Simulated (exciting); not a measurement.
# Bi L₃-edge absorption of BiF3, all-electron BSE

How far do the exchange and direct terms reshape the Bi L₃ edge of BiF3?

Main program and level: exciting sodium; X-ray absorption, core-level Bethe-Salpeter equation, exchange and statically screened direct term, Tamm-Dancoff, all-electron LAPW+lo LDA.

Report form: the programs' logs are mostly left out.

### 1. The structure

The structure is cubic, space group Fm-3m (No. 225). The conventional cell has a = 5.783 Å, b = 5.783 Å, c = 5.783 Å, α = 90.00°, β = 90.00°, γ = 90.00°. Bi has 8 F at 2.50 Å nearest. Nearest to F lie 4 F at 2.50 Å and 4 Bi at 2.50 Å. Nearest to F lie 8 F at 2.50 Å. Farther neighbours and most contacts between anions are not listed.

Coordinates:

```xyz
4
Lattice="0.0000 2.8916 2.8916 2.8916 0.0000 2.8916 2.8916 2.8916 0.0000" Properties=species:S:1:pos:R:3 pbc="T T T"
Bi    0.0000    0.0000    0.0000
F     4.3374    4.3374    4.3374
F     1.4458    1.4458    1.4458
F     2.8916    2.8916    2.8916
```

Differences between curves are given as r.m.s. difference over r.m.s. height.

### 2. Ground state

The species files are the program's own, with muffin-tin radii set in the input.

input.xml

```
<input>
  <title>BiF3</title>
  <structure speciespath="." autormt="false" epslat="1.0e-5">
    <crystal>
      <basevect>0.0000000000 5.4643320610 5.4643320610</basevect>
      <basevect>5.4643320610 0.0000000000 5.4643320610</basevect>
      <basevect>5.4643320610 5.4643320610 0.0000000000</basevect>
    </crystal>
    <species speciesfile="Bi.xml" rmt="2.295">
      <atom coord="0.0000000000 0.0000000000 0.0000000000"/>
    </species>
    <species speciesfile="F.xml" rmt="2.295">
      <atom coord="0.7500000000 0.7500000000 0.7500000000"/>
      <atom coord="0.2500000000 0.2500000000 0.2500000000"/>
      <atom coord="0.5000000000 0.5000000000 0.5000000000"/>
    </species>
  </structure>
  <groundstate do="fromscratch" xctype="LDA_PW" ngridk="4 4 4" rgkmax="7" gmaxvr="14" nempty="8" swidth="0.001" maxscl="100" epsengy="1e-5"/>
</input>
```

On the command line:

```sh
$ OMP_NUM_THREADS=1 mpirun -n 2 exciting
```

It took 26 s on 2 MPI ranks of Arm Neoverse V1, shared host.

The warnings file holds hints only, no warning.

The mesh shows a gap of 3.88 eV. Core levels (Dirac, from the valence top):

```tsv
atom	level	energy (eV)
Bi	3s1/2	-3913.5
Bi	3p1/2	-3626.7
Bi	3p3/2	-3107.8
Bi	3d3/2	-2637.0
Bi	3d5/2	-2526.9
Bi	4s1/2	-893.2
Bi	4p1/2	-768.5
Bi	4p3/2	-640.4
Bi	4d3/2	-437.5
Bi	4d5/2	-413.6
Bi	4f5/2	-150.0
Bi	4f7/2	-144.5
Bi	5s1/2	-152.0
Bi	5p1/2	-108.7
Bi	5p3/2	-83.7
```

### 3. A richer basis for the empty states

Each species file gets more local orbitals, built from u and its energy derivative at 0.15 Ha and u at 0.9 Ha.

input.xml is that of step 2.

SPECIES.xml, added lines

```
<lo l="L">  <!-- L = 0, 1, 2, and 3 from Cs on -->
  <wf matchingOrder="0" trialEnergy="0.1500" searchE="false"/>
  <wf matchingOrder="1" trialEnergy="0.1500" searchE="false"/>
  <wf matchingOrder="0" trialEnergy="0.9000" searchE="false"/>
</lo>
```

On the command line:

```sh
$ OMP_NUM_THREADS=1 mpirun -n 2 exciting
```

Wall time 27 s (2 MPI ranks).

Against the first ground state the total energy moves by -21 meV an atom and the gap by -0.01 eV.

### 4. Screening, kernels and BSE for Bi atom 1

The absorber has 8 F at 2.50 Å and 6 F at 2.89 Å (cube and octahedron, as in bcc, site symmetry m-3m).

input.xml, as its differences from that of step 3:

```diff
@@ -17,3 +17,19 @@
   </structure>
-  <groundstate do="fromscratch" xctype="LDA_PW" ngridk="4 4 4" rgkmax="7" gmaxvr="14" nempty="8" swidth="0.001" maxscl="100" epsengy="1e-5"/>
+  <groundstate do="skip" xctype="LDA_PW" ngridk="4 4 4" rgkmax="7" gmaxvr="14" nempty="8" swidth="0.001" maxscl="100" epsengy="1e-5"/>
+  <xs xstype="BSE" ngridk="4 4 4" ngridq="4 4 4" vkloff="0.097 0.273 0.493" rgkmax="7" nempty="23" gqmax="3" lmaxapwwf="5" lmaxemat="3" broad="0.10988" tevout="true">
+    <energywindow intv="487.780 489.397" points="439"/>
+    <screening screentype="full" nempty="41"/>
+    <BSE xas="true" xasspecies="1" xasatom="1" xasedge="L3" bsetype="singlet" nstlxas="1 19"/>
+    <qpointset>
+      <qpoint>0 0 0</qpoint>
+    </qpointset>
+    <plan>
+      <doonly task="xsgeneigvec"/>
+      <doonly task="writepmatxs"/>
+      <doonly task="scrgeneigvec"/>
+      <doonly task="scrwritepmat"/>
+      <doonly task="screen"/>
+      <doonly task="scrcoulint"/>
+    </plan>
+  </xs>
 </input>
```

input.xml for the exchange start (cutoff and plan only)

```
  gqmax="2"
  <plan>
    <doonly task="exccoulint"/>
  </plan>
```

input.xml for the last start (plan only)

```
  <plan>
    <doonly task="bse"/>
  </plan>
```

On the command line:

```sh
$ OMP_NUM_THREADS=1 mpirun -n 2 exciting
$ OMP_NUM_THREADS=1 mpirun -n 2 exciting
$ OMP_NUM_THREADS=2 exciting
```

Run time: 24 min. Hardware: 2 MPI ranks.

Wall time by task: xsgeneigvec 7.1 s, writepmatxs 17 s, scrgeneigvec 4.4 s, scrwritepmat 3.8 s, screen 1.9 min, scrcoulint 6.1 min, exccoulint 14 min, bse 97 s.

The Bi L₃ spectrum of Bi atom 1 (energy from the Kohn–Sham onset, core level to the lowest empty state found on the meshes used, 13285.17 eV; the ground-state mesh sets it, and the shifted mesh has its lowest transition 0.06 eV above it; Im ε scaled to the maximum of the singlet run; cut below the end of the band set):

```tsv
E (eV)	Im ε
-12.0	0.03
-11.5	0.03
-11.0	0.03
-10.5	0.03
-10.0	0.03
-9.5	0.04
-9.0	0.04
-8.5	0.04
-8.0	0.04
-7.5	0.04
-7.0	0.05
-6.5	0.05
-6.0	0.05
-5.5	0.06
-5.0	0.06
-4.5	0.06
-4.0	0.07
-3.5	0.07
-3.0	0.08
-2.5	0.08
-2.0	0.09
-1.5	0.10
-1.0	0.11
-0.5	0.12
0.0	0.13
0.5	0.14
1.0	0.16
1.5	0.17
2.0	0.19
2.5	0.21
3.0	0.24
3.5	0.27
4.0	0.31
4.5	0.36
5.0	0.41
5.5	0.48
6.0	0.56
6.5	0.64
7.0	0.74
7.5	0.83
8.0	0.90
8.5	0.96
9.0	0.99
9.5	1.00
10.0	0.99
10.5	0.96
11.0	0.93
11.5	0.89
12.0	0.85
12.5	0.82
13.0	0.78
13.5	0.76
14.0	0.73
14.5	0.71
15.0	0.69
15.5	0.66
16.0	0.64
16.5	0.61
17.0	0.58
17.5	0.55
18.0	0.51
```

Maxima (height): 9.4 eV (1.00).

The Hamiltonian has 4864 rows. The lowest groups of eigenvalues and the brightest ones, on the scale above (the program counts from the shifted mesh's onset, 0.06 eV higher). Core spinors bring spin-forbidden partners, so dark means forbidden by spin or by symmetry, and the shifted mesh splits states that symmetry would keep together:

```tsv
energy (eV)	states within 10 meV	relative strength
-1.942	12	dark
-0.374	4	6.3e-4
-0.344	4	6.3e-4
-0.309	4	4.6e-4
-0.181	4	6.2e-4
-0.109	8	6.0e-4
7.953	8	1.00
8.790	4	0.15
8.836	4	0.089
8.878	4	0.15
8.926	4	0.099
9.395	8	0.066
9.435	4	0.063
```

### 5. Independent particles

input.xml, as its differences from that of step 4:

```diff
@@ -21,3 +21,3 @@
     <screening screentype="full" nempty="41"/>
-    <BSE xas="true" xasspecies="1" xasatom="1" xasedge="L3" bsetype="singlet" nstlxas="1 19"/>
+    <BSE xas="true" xasspecies="1" xasatom="1" xasedge="L3" bsetype="IP" nstlxas="1 19"/>
     <qpointset>
@@ -26,8 +26,3 @@
     <plan>
-      <doonly task="xsgeneigvec"/>
-      <doonly task="writepmatxs"/>
-      <doonly task="scrgeneigvec"/>
-      <doonly task="scrwritepmat"/>
-      <doonly task="screen"/>
-      <doonly task="scrcoulint"/>
+      <doonly task="bse"/>
     </plan>
```

On the command line:

```sh
$ OMP_NUM_THREADS=2 exciting
```

Run time: 3 s. Hardware: 2 threads.

Maxima (height): 12.9 eV (0.87). The spectrum differs from the singlet run by 37 % r.m.s. Moving the earlier curve by +3.2 eV leaves 9 %. The highest maximum lies at 12.9 eV (0.87), against 9.4 eV (1.00).

### 6. Exchange alone

input.xml, as its differences from that of step 5:

```diff
@@ -21,3 +21,3 @@
     <screening screentype="full" nempty="41"/>
-    <BSE xas="true" xasspecies="1" xasatom="1" xasedge="L3" bsetype="IP" nstlxas="1 19"/>
+    <BSE xas="true" xasspecies="1" xasatom="1" xasedge="L3" bsetype="RPA" nstlxas="1 19"/>
     <qpointset>
```

On the command line:

```sh
$ OMP_NUM_THREADS=2 exciting
```

Wall time 99 s (2 threads).

Maxima (height): 12.9 eV (0.87). The spectrum is that of the independent-particle run within 1 %.

### 7. Broadening

Changed against the first singlet run: half width (eV) from 2.99 to 8.97.

input.xml, as its differences from that of step 6:

```diff
@@ -18,6 +18,6 @@
   <groundstate do="skip" xctype="LDA_PW" ngridk="4 4 4" rgkmax="7" gmaxvr="14" nempty="8" swidth="0.001" maxscl="100" epsengy="1e-5"/>
-  <xs xstype="BSE" ngridk="4 4 4" ngridq="4 4 4" vkloff="0.097 0.273 0.493" rgkmax="7" nempty="23" gqmax="3" lmaxapwwf="5" lmaxemat="3" broad="0.10988" tevout="true">
+  <xs xstype="BSE" ngridk="4 4 4" ngridq="4 4 4" vkloff="0.097 0.273 0.493" rgkmax="7" nempty="23" gqmax="3" lmaxapwwf="5" lmaxemat="3" broad="0.32964" tevout="true">
     <energywindow intv="487.780 489.397" points="439"/>
     <screening screentype="full" nempty="41"/>
-    <BSE xas="true" xasspecies="1" xasatom="1" xasedge="L3" bsetype="RPA" nstlxas="1 19"/>
+    <BSE xas="true" xasspecies="1" xasatom="1" xasedge="L3" bsetype="singlet" nstlxas="1 19"/>
     <qpointset>
```

On the command line:

```sh
$ OMP_NUM_THREADS=2 exciting
```

It took 1.7 min on 2 threads.

The spectrum differs from the singlet run by 44 % r.m.s. The highest maximum lies at 11.3 eV (0.48), against 9.4 eV (1.00). Only the width of each line changes; the area stays. A table step wider than the lines misses their tops.

```tsv
E (eV)	first run	this run
-12.0	0.03	0.07
-11.0	0.03	0.08
-10.0	0.03	0.09
-9.0	0.04	0.09
-8.0	0.04	0.10
-7.0	0.05	0.11
-6.0	0.05	0.12
-5.0	0.06	0.13
-4.0	0.07	0.15
-3.0	0.08	0.16
-2.0	0.09	0.18
-1.0	0.11	0.20
0.0	0.13	0.22
1.0	0.16	0.25
2.0	0.19	0.27
3.0	0.24	0.30
4.0	0.31	0.33
5.0	0.41	0.36
6.0	0.56	0.40
7.0	0.74	0.42
8.0	0.90	0.45
9.0	0.99	0.47
10.0	0.99	0.48
11.0	0.93	0.48
12.0	0.85	0.48
13.0	0.78	0.48
14.0	0.73	0.46
15.0	0.69	0.45
16.0	0.64	0.43
17.0	0.58	0.41
18.0	0.51	0.38
```

### 8. Local-field cutoff

Changed against the first singlet run: cutoff of the screened term (bohr⁻¹) from 3 to 4.

input.xml, as its differences from that of step 7:

```diff
@@ -18,3 +18,3 @@
   <groundstate do="skip" xctype="LDA_PW" ngridk="4 4 4" rgkmax="7" gmaxvr="14" nempty="8" swidth="0.001" maxscl="100" epsengy="1e-5"/>
-  <xs xstype="BSE" ngridk="4 4 4" ngridq="4 4 4" vkloff="0.097 0.273 0.493" rgkmax="7" nempty="23" gqmax="3" lmaxapwwf="5" lmaxemat="3" broad="0.32964" tevout="true">
+  <xs xstype="BSE" ngridk="4 4 4" ngridq="4 4 4" vkloff="0.097 0.273 0.493" rgkmax="7" nempty="23" gqmax="4" lmaxapwwf="5" lmaxemat="3" broad="0.10988" tevout="true">
     <energywindow intv="487.780 489.397" points="439"/>
@@ -26,3 +26,5 @@
     <plan>
-      <doonly task="bse"/>
+      <doonly task="xsgeneigvec"/>
+      <doonly task="screen"/>
+      <doonly task="scrcoulint"/>
     </plan>
```

input.xml for the exchange start (cutoff and plan only)

```
  gqmax="2"
  <plan>
    <doonly task="exccoulint"/>
  </plan>
```

On the command line:

```sh
$ OMP_NUM_THREADS=1 mpirun -n 2 exciting
$ OMP_NUM_THREADS=1 mpirun -n 2 exciting
```

It took 24 min on 2 MPI ranks.

The run was cut off at its time limit.

### 9. Shipped basis

Changed against the first singlet run: added local orbitals (Ha) from 0.9 to none.

input.xml, as its differences from that of step 8:

```diff
@@ -18,4 +18,4 @@
   <groundstate do="skip" xctype="LDA_PW" ngridk="4 4 4" rgkmax="7" gmaxvr="14" nempty="8" swidth="0.001" maxscl="100" epsengy="1e-5"/>
-  <xs xstype="BSE" ngridk="4 4 4" ngridq="4 4 4" vkloff="0.097 0.273 0.493" rgkmax="7" nempty="23" gqmax="4" lmaxapwwf="5" lmaxemat="3" broad="0.10988" tevout="true">
-    <energywindow intv="487.780 489.397" points="439"/>
+  <xs xstype="BSE" ngridk="4 4 4" ngridq="4 4 4" vkloff="0.097 0.273 0.493" rgkmax="7" nempty="23" gqmax="3" lmaxapwwf="5" lmaxemat="3" broad="0.10988" tevout="true">
+    <energywindow intv="487.783 489.399" points="439"/>
     <screening screentype="full" nempty="41"/>
@@ -27,2 +27,5 @@
       <doonly task="xsgeneigvec"/>
+      <doonly task="writepmatxs"/>
+      <doonly task="scrgeneigvec"/>
+      <doonly task="scrwritepmat"/>
       <doonly task="screen"/>
```

input.xml for the exchange start (cutoff and plan only)

```
  gqmax="2"
  <plan>
    <doonly task="exccoulint"/>
  </plan>
```

Wall time 14 min (2 MPI ranks).

The run was cut off at its time limit.

### 10. The levels of theory side by side

```tsv
level	curve passes 0.15 (eV)	highest maximum (eV)	its height
IP	3.9	12.9	0.87
RPA	3.9	12.9	0.87
singlet	0.7	9.4	1.00
```

```tsv
E (eV)	IP	RPA	singlet
-12.0	0.02	0.02	0.03
-11.0	0.02	0.02	0.03
-10.0	0.03	0.03	0.03
-9.0	0.03	0.03	0.04
-8.0	0.03	0.03	0.04
-7.0	0.03	0.03	0.05
-6.0	0.04	0.04	0.05
-5.0	0.04	0.04	0.06
-4.0	0.05	0.05	0.07
-3.0	0.05	0.05	0.08
-2.0	0.06	0.06	0.09
-1.0	0.07	0.07	0.11
0.0	0.08	0.08	0.13
1.0	0.09	0.09	0.16
2.0	0.11	0.11	0.19
3.0	0.13	0.13	0.24
4.0	0.15	0.15	0.31
5.0	0.19	0.19	0.41
6.0	0.24	0.24	0.56
7.0	0.32	0.32	0.74
8.0	0.42	0.42	0.90
9.0	0.56	0.56	0.99
10.0	0.70	0.70	0.99
11.0	0.81	0.81	0.93
12.0	0.86	0.86	0.85
13.0	0.87	0.87	0.78
14.0	0.86	0.86	0.73
15.0	0.85	0.85	0.69
16.0	0.84	0.84	0.64
17.0	0.82	0.82	0.58
18.0	0.78	0.78	0.51
```

### 11. What came out

```json
{
  "absorber and edge": "Bi L₃, atom 1",
  "surroundings": "8 F at 2.50 Å and 6 F at 2.89 Å (cube and octahedron, as in bcc, site symmetry m-3m)",
  "first bright state": "7.95 eV from the Kohn–Sham onset, on this mesh",
  "highest maximum": "9.4 eV",
  "cost of the BSE run": "24 min on 2 MPI ranks of Arm Neoverse V1, shared host; the last task ran on as many threads"
}
```

In words: Is a core exciton bound? No bright one: the first bright state (over 5 % of the brightest) lies at 7.95 eV from the Kohn–Sham onset and at 7.89 eV from the lowest bare transition of its own mesh; weaker or dark states reach down to -1.94 eV. Changing the half width (eV) from 2.99 to 8.97 alters the spectrum by 44 % r.m.s. Exchange alone changes the independent-particle spectrum by 0.0 % r.m.s. A mesh of 64 points doesn't converge binding energies, and fine structure above the first lines is partly noise of the mesh. The kernel cutoff is low for a compact core orbital, so the effect of exchange is a lower bound. The zero comes from the unshifted 4×4×4 ground-state mesh; it is exact only where the band minimum lies on that mesh. The conduction states carry no spin here, so the exchange coupling to the spinor core hole is only partly held. This core level is treated alone, with no coupling to its spin–orbit partner. The Kohn–Sham onset, 13285 eV, is no photon energy (tabulated edge of the element: 13419 eV): the scale needs a rigid shift. Bands and screening come from semilocal DFT, whose small gap overscreens. Vibrations and energy-dependent lifetimes are left out. The structure is a published determination, not relaxed.

[Logs are printed without paths, hosts, clocks, repeated set-up lines and the standing remarks that a program may print on its own settings, such as how far it seeks lower states.]

[Hosts, paths, dates, database ids (printed as entryN), source tags and the programs' standing remarks are cut or masked in the printed files.]
